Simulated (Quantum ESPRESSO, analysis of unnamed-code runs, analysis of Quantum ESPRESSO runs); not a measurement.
**Local vibrational mode of the N-H pair in ZnO (PBE) (Quantum ESPRESSO)**

Aim: the local vibrational mode of the N-H pair in ZnO, to be set beside the measurement. Set-up: PBE, GBRV 1.5 PBE, 72-site cell, PBE lattice, k: the zone centre alone, anharmonic cut along the mode. The model is a cell of 72 host atoms with N put on another atom's site and H put in between. The frequencies come from force constants among the defect atom and its neighbours, with the masses of the isotopes named.

What was measured. N-H stretch, 1H: 3150.6 cm⁻¹, by FTIR absorption (quoted in “Hydrogen-related defects in hydrothermally grown ZnO studied by Fourier Transform Infrared Spectroscopy”, 2010, Halvard Haug, quoting earlier work (2007)). N-D stretch, 2H: 2339.7 cm⁻¹, by FTIR absorption (quoted in “Hydrogen-related defects in hydrothermally grown ZnO studied by Fourier Transform Infrared Spectroscopy”, 2010, Halvard Haug, quoting earlier work (2007)).

Calculated with Quantum ESPRESSO 7.5; Quantum ESPRESSO plane-wave DFT, PBE, GBRV 1.5 PBE potentials; relaxation of all atoms of a defect supercell.

**1. The structure**

The cell holds 73 atoms: 36 Zn, 35 O, 1 N and 1 H. Cell: a = 9.842 Å, b = 9.842 Å, c = 10.593 Å, α = 90.0°, β = 90.0°, γ = 120.0°. It derives from ZnO (space group P6_3mc). Nearest the centre at fractional (0.502, 0.584, 0.424): N36 at 0.52 Å, H73 at 0.52 Å, Zn38 at 1.87 Å, Zn33 at 1.90 Å, Zn46 at 1.90 Å, Zn14 at 2.53 Å, O68 at 2.86 Å, O60 at 2.88 Å.

The host's primitive cell comes from a first run (Quantum ESPRESSO plane-wave DFT, PBE, GBRV 1.5 PBE potentials; relaxation of cell and atoms of a defect-free cell): vectors of 3.281, 3.281 and 5.297 Å. That is 12.34 Å³ an atom, 3.7 % over the diffraction cell's volume. The supercell is built on it.

**2. Relaxation, charge 0**

Every later number rests on the structure around the defect, so the atoms are relaxed at the host's lattice first.

pw.in

```
&CONTROL
  calculation = 'relax'
  prefix = 'pwscf'
  outdir = './tmp'
  pseudo_dir = './pseudo'
  tprnfor = .true.
  disk_io = 'low'
  nstep = 70
  forc_conv_thr = 0.00039
  etot_conv_thr = 0.0001
/
&SYSTEM
  ibrav = 0
  nat = 73
  ntyp = 4
  ecutwfc = 45
  ecutrho = 360
  nbnd = 472
  occupations = 'smearing'
  smearing = 'fd'
  degauss = 0.00073499
  nosym = .true.
/
&ELECTRONS
  conv_thr = 7d-08
  electron_maxstep = 100
  mixing_beta = 0.5
/
&IONS
  ion_dynamics = 'bfgs'
/
ATOMIC_SPECIES
Zn    65.3800 zn_pbe_v1.uspp.F.UPF
O     15.9990 o_pbe_v1.2.uspp.F.UPF
N     14.0070 n_pbe_v1.2.uspp.F.UPF
H      1.0080 h_pbe_v1.4.uspp.F.UPF
CELL_PARAMETERS angstrom
   9.8424224608    0.0000000000    0.0000000000
  -4.9212112304    8.5237879669    0.0000000000
   0.0000000000    0.0000000000   10.5930620368
ATOMIC_POSITIONS crystal
Zn     0.1097000590    0.2226989785    0.2510223284
Zn     0.2222075887    0.1096449749    0.0013027717
O      0.2240348512    0.1124422568    0.1906485177
O      0.1130053861    0.2242670051    0.4390679245
Zn     0.1120871957    0.2240874488    0.7488437767
Zn     0.2220295585    0.1089903086    0.4999394237
O      0.2216369235    0.1090723859    0.6886733774
O      0.1091346712    0.2218795064    0.9386944783
Zn     0.1121134305    0.5549572878    0.2513562312
Zn     0.2211877477    0.4457435826    0.0001419588
O      0.2211175319    0.4421952512    0.1900539147
O      0.1124898358    0.5562820215    0.4410438042
Zn     0.1092707257    0.5549174642    0.7488470436
Zn     0.2205883719    0.4449091953    0.4993419038
O      0.2233188306    0.4467772419    0.6897086505
O      0.1120076879    0.5570839367    0.9409437447
Zn     0.1122905784    0.8884191059    0.2512903546
Zn     0.2211314879    0.7759544702   -0.0011881258
O      0.2239149515    0.7787405432    0.1908194587
O      0.1096445892    0.8883742240    0.4380567338
Zn     0.1095169099    0.8888721471    0.7511689340
Zn     0.2229753379    0.7767589665    0.5012199847
O      0.2214587093    0.7784716263    0.6909958234
O      0.1095172315    0.8871159644    0.9405640786
Zn     0.4432718803    0.2207152555    0.2513822997
Zn     0.5555671980    0.1119580044   -0.0017301700
O      0.5558434452    0.1093378761    0.1889352221
O      0.4433354788    0.2234563992    0.4395967198
Zn     0.4438475758    0.2199665262    0.7501522008
Zn     0.5558549859    0.1125059122    0.4985160031
O      0.5567544082    0.1126296125    0.6881363298
O      0.4434813741    0.2198894715    0.9395912468
Zn     0.4460677499    0.5578130461    0.2502204603
Zn     0.5547478375    0.4459484004   -0.0000061155
O      0.5563707199    0.4436653506    0.1909016673
N      0.4450444823    0.5560996607    0.4413275936
Zn     0.4425704872    0.5542152365    0.7510611067
Zn     0.5552782971    0.4447094387    0.4981516011
O      0.5557342114    0.4453796194    0.6912271416
O      0.4439731430    0.5571873160    0.9401570530
Zn     0.4463131749    0.8891837773    0.2490135542
Zn     0.5547771810    0.7766453959   -0.0016532986
O      0.5559283437    0.7793354166    0.1881558296
O      0.4436849242    0.8869605316    0.4405751760
Zn     0.4440702526    0.8890185206    0.7518289965
Zn     0.5562021953    0.7798526348    0.5007918851
O      0.5574297381    0.7780261217    0.6885779597
O      0.4446214109    0.8870186154    0.9399982849
Zn     0.7792236396    0.2243973892    0.2506133383
Zn     0.8902680602    0.1134360013   -0.0001677846
O      0.8878608432    0.1103780949    0.1912014073
O      0.7774796217    0.2215624080    0.4377048889
Zn     0.7763599235    0.2228153540    0.7508826204
Zn     0.8902592465    0.1102380866    0.5004911951
O      0.8888751425    0.1095785251    0.6907634649
O      0.7758184450    0.2207871552    0.9404651576
Zn     0.7793526910    0.5575365238    0.2508422934
Zn     0.8894453715    0.4440943907   -0.0017502702
O      0.8883658109    0.4422106948    0.1893444405
O      0.7779228387    0.5538940990    0.4404939005
Zn     0.7798709267    0.5557377827    0.7497005543
Zn     0.8910147385    0.4461490225    0.4994564125
O      0.8910589737    0.4457425991    0.6902066471
O      0.7796328351    0.5568571506    0.9384138839
Zn     0.7789633663    0.8877343295    0.2501251839
Zn     0.8877770514    0.7788821282    0.0006086485
O      0.8879300536    0.7755267075    0.1900261062
O      0.7770407290    0.8870102689    0.4406319525
Zn     0.7764312757    0.8868835065    0.7509151964
Zn     0.8880630389    0.7790008322    0.4990871265
O      0.8869862849    0.7761655899    0.6904350730
O      0.7770734725    0.8870413541    0.9383706321
H      0.5604242133    0.6155319440    0.4083363164
K_POINTS gamma
```

Command:

```bash
OMP_NUM_THREADS=1 mpirun -n 4 pw.x -in pw.in > pw.out
```

Log:

```text
This program is part of the open-source Quantum ESPRESSO suite
     for quantum simulation of materials; please cite
         "P. Giannozzi et al., J. Phys.:Condens. Matter 21 395502 (2009);
         "P. Giannozzi et al., J. Phys.:Condens. Matter 29 465901 (2017);
         "P. Giannozzi et al., J. Chem. Phys. 152 154105 (2020);
          URL
     in publications or presentations arising from this work. More details at

     gamma-point specific algorithms are used

     Subspace diagonalization in iterative solution of the eigenvalue problem:
     one sub-group per band group will be used
     scalapack distributed-memory algorithm (size of sub-group:  2*  2 procs)

     --------------------
     sticks:   dense  smooth     PW     G-vecs:    dense   smooth      PW
     Min        2148    1066    266               172976    61166    7634
     Max        2149    1068    268               172980    61180    7644
     Sum        8593    4267   1069               691909   244687   30559

     Using Slab Decomposition

     bravais-lattice index     =            0
     lattice parameter (alat)  =      18.5995  a.u.
     unit-cell volume          =    5997.2583 (a.u.)^3
     number of atoms/cell      =           73
     number of atomic types    =            4
     number of electrons       =       936.00
     number of Kohn-Sham states=          472
     kinetic-energy cutoff     =      45.0000  Ry
     charge density cutoff     =     360.0000  Ry
     scf convergence threshold =      7.0E-08
     mixing beta               =       0.5000
     number of iterations used =            8  plain     mixing
     energy convergence thresh.=      1.0E-04
     force convergence thresh. =      3.9E-04
     Exchange-correlation=  SLA  PW   PBX  PBC
                           (   1   4   3   4   0   0   0)
     nstep                     =           70

     celldm(1)=  18.599483  celldm(2)=   0.000000  celldm(3)=   0.000000
     celldm(4)=   0.000000  celldm(5)=   0.000000  celldm(6)=   0.000000

     crystal axes: (cart. coord. in units of alat)
               a(1) = (   1.000000   0.000000   0.000000 )
               a(2) = (  -0.500000   0.866025   0.000000 )
               a(3) = (   0.000000   0.000000   1.076266 )

     reciprocal axes: (cart. coord. in units 2 pi/alat)
               b(1) = (  1.000000  0.577350 -0.000000 )
               b(2) = (  0.000000  1.154701  0.000000 )
               b(3) = (  0.000000 -0.000000  0.929139 )

     PseudoPot. # 1 for Zn read from file:
     zn_pbe_v1.uspp.F.UPF
     Pseudo is Ultrasoft, Zval = 20.0
     Generated by new atomic code, or converted to UPF format
     Using radial grid of  943 points,  6 beta functions with:
                l(1) =   0
                l(2) =   0
                l(3) =   1
                l(4) =   1
                l(5) =   2
                l(6) =   2
     Q(r) pseudized with  8 coefficients,  rinner =    1.100   1.100   1.100
                                                       1.100   1.100

     PseudoPot. # 2 for O  read from file:
     o_pbe_v1.2.uspp.F.UPF
     Pseudo is Ultrasoft + core correction, Zval =  6.0
     Generated by new atomic code, or converted to UPF format
     Using radial grid of  737 points,  5 beta functions with:
                l(1) =   0
                l(2) =   0
                l(3) =   1
                l(4) =   1
                l(5) =   2
     Q(r) pseudized with  8 coefficients,  rinner =    0.900   0.900   0.900
                                                       0.900   0.900

     PseudoPot. # 3 for N  read from file:
     n_pbe_v1.2.uspp.F.UPF
     Pseudo is Ultrasoft + core correction, Zval =  5.0
     Generated by new atomic code, or converted to UPF format
     Using radial grid of  729 points,  4 beta functions with:
                l(1) =   0
                l(2) =   0
                l(3) =   1
                l(4) =   1
     Q(r) pseudized with  8 coefficients,  rinner =    0.900   0.900   0.900

     PseudoPot. # 4 for H  read from file:
     h_pbe_v1.4.uspp.F.UPF
     Pseudo is Ultrasoft, Zval =  1.0
     Generated by new atomic code, or converted to UPF format
     Using radial grid of  615 points,  2 beta functions with:
                l(1) =   0
                l(2) =   0
     Q(r) pseudized with  8 coefficients,  rinner =    0.700

     atomic species   valence    mass     pseudopotential
     Zn               20.00    65.38000     Zn( 1.00)
     O                 6.00    15.99900     O ( 1.00)
     N                 5.00    14.00700     N ( 1.00)
     H                 1.00     1.00800     H ( 1.00)

     No symmetry found

   Cartesian axes

     site n.     atom                  positions (alat units)
         1        Zn     tau(   1) = (  -0.0016494   0.1928630   0.2701667  )
         2        Zn     tau(   2) = (   0.1673851   0.0949553   0.0014021  )
         3        O      tau(   3) = (   0.1678137   0.0973779   0.2051885  )
         4        O      tau(   4) = (   0.0008719   0.1942209   0.4725538  )
         5        Zn     tau(   5) = (   0.0000435   0.1940654   0.8059549  )
         6        Zn     tau(   6) = (   0.1675344   0.0943884   0.5380677  )
         7        O      tau(   7) = (   0.1671007   0.0944595   0.7411956  )
         8        O      tau(   8) = (  -0.0018051   0.1921533   1.0102847  )
         9        Zn     tau(   9) = (  -0.1653652   0.4806071   0.2705261  )
        10        Zn     tau(  10) = (  -0.0016840   0.3860253   0.0001528  )
        11        O      tau(  11) = (   0.0000199   0.3829523   0.2045485  )
        12        O      tau(  12) = (  -0.1656512   0.4817544   0.4746803  )
        13        Zn     tau(  13) = (  -0.1681880   0.4805726   0.8059584  )
        14        Zn     tau(  14) = (  -0.0018662   0.3853027   0.5374246  )
        15        O      tau(  15) = (  -0.0000698   0.3869204   0.7423098  )
        16        O      tau(  16) = (  -0.1665343   0.4824488   1.0127055  )
        17        Zn     tau(  17) = (  -0.3319190   0.7693935   0.2704552  )
        18        Zn     tau(  18) = (  -0.1668457   0.6719963  -0.0012787  )
        19        O      tau(  19) = (  -0.1654553   0.6744091   0.2053724  )
        20        O      tau(  20) = (  -0.3345425   0.7693547   0.4714655  )
        21        Zn     tau(  21) = (  -0.3349192   0.7697859   0.8084574  )
        22        Zn     tau(  22) = (  -0.1654041   0.6726930   0.5394459  )
        23        O      tau(  23) = (  -0.1677771   0.6741762   0.7436951  )
        24        O      tau(  24) = (  -0.3340408   0.7682650   1.0122969  )
[...]
atom    5 type  1   force =    -0.00007990    0.00010857    0.00020301
     atom    6 type  1   force =     0.00012948    0.00006893   -0.00001535
     atom    7 type  2   force =     0.00005560    0.00021180    0.00006534
     atom    8 type  2   force =    -0.00009195    0.00010400    0.00002881
     atom    9 type  1   force =     0.00007950    0.00000240    0.00003021
     atom   10 type  1   force =     0.00035489    0.00020723    0.00004965
     atom   11 type  2   force =     0.00019128    0.00006457    0.00001327
     atom   12 type  2   force =    -0.00002873    0.00011002    0.00007093
     atom   13 type  1   force =     0.00013931   -0.00003847    0.00011572
     atom   14 type  1   force =    -0.00012920   -0.00008289    0.00013424
     atom   15 type  2   force =     0.00008899    0.00002027    0.00005363
     atom   16 type  2   force =     0.00014608    0.00001061    0.00009277
[...]
Total force =     0.001924     Total SCF correction =     0.000064
     Energy error            =      7.6E-06 Ry
     Gradient error          =      4.3E-04 Ry/Bohr

     number of scf cycles    =  24
     number of bfgs steps    =  23

     energy             old  =  -17769.7262929139 Ry
     energy             new  =  -17769.7263005338 Ry

     CASE: energy            _new < energy            _old

     new trust radius        =       0.0019610348 bohr
     new conv_thr            =       0.0000000007 Ry

ATOMIC_POSITIONS (crystal)
Zn               0.1088081668        0.2198757752        0.2500346852
Zn               0.2208332550        0.1102640202        0.0005839968
O                0.2204646816        0.1096411672        0.1897621190
O                0.1164238828        0.2271019371        0.4392445449
Zn               0.1137266082        0.2245309697        0.7476445693
Zn               0.2201499129        0.1082968946        0.4999765527
O                0.2221273659        0.1099314581        0.6891859548
O                0.1105550052        0.2211409212        0.9369836306
Zn               0.1087389203        0.5553597126        0.2499874735
Zn               0.2199938932        0.4432294245       -0.0037905892
O                0.2134930329        0.4399748786        0.1847083936
O                0.1162748137        0.5560245195        0.4391807990
Zn               0.1137033546        0.5557593795        0.7476950050
Zn               0.2365614408        0.4518036470        0.4957005516
O                0.2273547245        0.4469795232        0.6854191820
O                0.1105748416        0.5559031656        0.9369911214
[...]
NEW-OLD atomic charge density approx. for the potential

     Check: negative core charge=   -0.000002

     Self-consistent Calculation

     iteration #  1     ecut=    45.00 Ry     beta= 0.50
     Davidson diagonalization with overlap
     ethr =  1.00E-06,  avg # of iterations =  3.0

     Threshold (ethr) on eigenvalues was too large:
     Diagonalizing with lowered threshold

     Davidson diagonalization with overlap
     ethr =  1.81E-10,  avg # of iterations =  5.0

     total energy              =  -17769.72630641 Ry
     estimated scf accuracy    <       0.00000278 Ry

     iteration #  2     ecut=    45.00 Ry     beta= 0.50
     Davidson diagonalization with overlap
     ethr =  2.97E-10,  avg # of iterations =  3.0

     total energy              =  -17769.72630675 Ry
     estimated scf accuracy    <       0.00000037 Ry

     iteration #  3     ecut=    45.00 Ry     beta= 0.50
     Davidson diagonalization with overlap
     ethr =  3.91E-11,  avg # of iterations =  3.0

     total energy              =  -17769.72630681 Ry
     estimated scf accuracy    <       0.00000010 Ry

     iteration #  4     ecut=    45.00 Ry     beta= 0.50
     Davidson diagonalization with overlap
     ethr =  1.05E-11,  avg # of iterations =  3.0

     total energy              =  -17769.72630683 Ry
     estimated scf accuracy    <       0.00000001 Ry

     iteration #  5     ecut=    45.00 Ry     beta= 0.50
     Davidson diagonalization with overlap
     ethr =  1.21E-12,  avg # of iterations =  3.0

     total energy              =  -17769.72630683 Ry
     estimated scf accuracy    <          1.7E-09 Ry

     iteration #  6     ecut=    45.00 Ry     beta= 0.50
     Davidson diagonalization with overlap
     ethr =  1.85E-13,  avg # of iterations =  2.0

     End of self-consistent calculation

          k = 0.0000 0.0000 0.0000 ( 15280 PWs)   bands (ev):

  -115.3800-115.1998-115.1857-115.1635-115.1407-115.1406-115.1395-115.1372
  -115.1371-115.1359-115.1359-115.1349-115.1344-115.1342-115.1337-115.1331
  -115.1304-115.1282-115.1254-115.1251-115.1248-115.1233-115.1207-115.1200
  -115.1197-115.1138-115.1131-115.1124-115.1123-115.1123-115.1070-115.1028
  -115.1018-115.1012-115.0806-115.0801 -69.5812 -69.5727 -69.5682 -69.4115
[...]
6.4296   6.4418   6.4496   6.5155   6.5184   6.5240   6.5283   6.5334
     6.5822   6.6233   6.6905   6.8017   6.9212   6.9362   6.9395   6.9458
     6.9523   6.9554   6.9586   6.9644   6.9682   6.9703   7.0160   7.0559
     7.1041   7.1050   7.1088   7.1235   7.1367   7.1399   7.1476   7.1484
     7.1535   7.1544   7.1563   7.1617   7.1658   7.2837   7.3389   7.4658
     7.5048   7.5119   7.5171   7.5286   7.5323   7.5738   7.6493   7.7198
     7.7321   7.7325   7.7439   7.7887   7.8336   7.9257   7.9316   7.9433
     8.0921   8.2655   8.3192   8.3978   9.0713  11.6802  11.6966  12.4134

     the Fermi energy is     8.7636 ev

!    total energy              =  -17769.72630683 Ry
     estimated scf accuracy    <          1.7E-10 Ry
     smearing contrib. (-TS)   =      -0.00000000 Ry
     internal energy E=F+TS    =  -17769.72630683 Ry

     The total energy is F=E-TS. E is the sum of the following terms:
     one-electron contribution =  -14687.24809850 Ry
     hartree contribution      =    7720.23311800 Ry
     xc contribution           =   -1784.34386336 Ry
     ewald contribution        =   -9018.36746297 Ry

     convergence has been achieved in   6 iterations

     Forces acting on atoms (cartesian axes, Ry/au):

[...]
atom   66 type  1   force =    -0.00036279   -0.00017367   -0.00014050
     atom   67 type  2   force =    -0.00006814   -0.00008552   -0.00000610
     atom   68 type  2   force =     0.00005160   -0.00000951   -0.00003621
     atom   69 type  1   force =     0.00000579   -0.00020692    0.00005025
     atom   70 type  1   force =     0.00010595    0.00010965    0.00007398
     atom   71 type  2   force =     0.00010654    0.00003079   -0.00023644
     atom   72 type  2   force =    -0.00014576    0.00005072    0.00012291
     atom   73 type  4   force =     0.00031787    0.00004135   -0.00027440

     Total force =     0.001769     Total SCF correction =     0.000054
     Energy error            =      6.3E-06 Ry
     Gradient error          =      3.6E-04 Ry/Bohr

     bfgs converged in  25 scf cycles and  24 bfgs steps
     (criteria: energy <  1.0E-04 Ry, force <  3.9E-04 Ry/Bohr)

     End of BFGS Geometry Optimization

     Final energy             =  -17769.7263068337 Ry

     File ./tmp/pwscf.bfgs deleted, as requested
Begin final coordinates

ATOMIC_POSITIONS (crystal)
[...]
Zn               0.8875980083        0.7770001274        0.0022594631
O                0.8851533890        0.7758198315        0.1915000700
O                0.7752741814        0.8901617063        0.4415119459
Zn               0.7805612466        0.8915857844        0.7512490089
Zn               0.8842265278        0.7754016735        0.5007829148
O                0.8878028066        0.7771646529        0.6899135634
O                0.7784015484        0.8892089829        0.9400708510
H                0.5813245764        0.6251404290        0.4032247442
End final coordinates

=------------------------------------------------------------------------------=
   JOB DONE.
=------------------------------------------------------------------------------=
```

Run time: 40 min. Hardware: 4 MPI ranks of Arm Neoverse V1, shared host; peak memory 2.4 GiB.

(Part 1 of 3 ends here.)

[Logs are printed without paths, hosts, clocks, repeated set-up lines and the standing remarks that a program may print on its own settings, such as how far it seeks lower states.]

[Hosts, paths, dates, database ids (printed as entryN), source tags and the programs' standing remarks are cut or masked in the printed files.]

[For some hosts the program warned that the k-mesh of the response run may be too coarse for force constants and the static dielectric constant; such warnings are not shown here.]
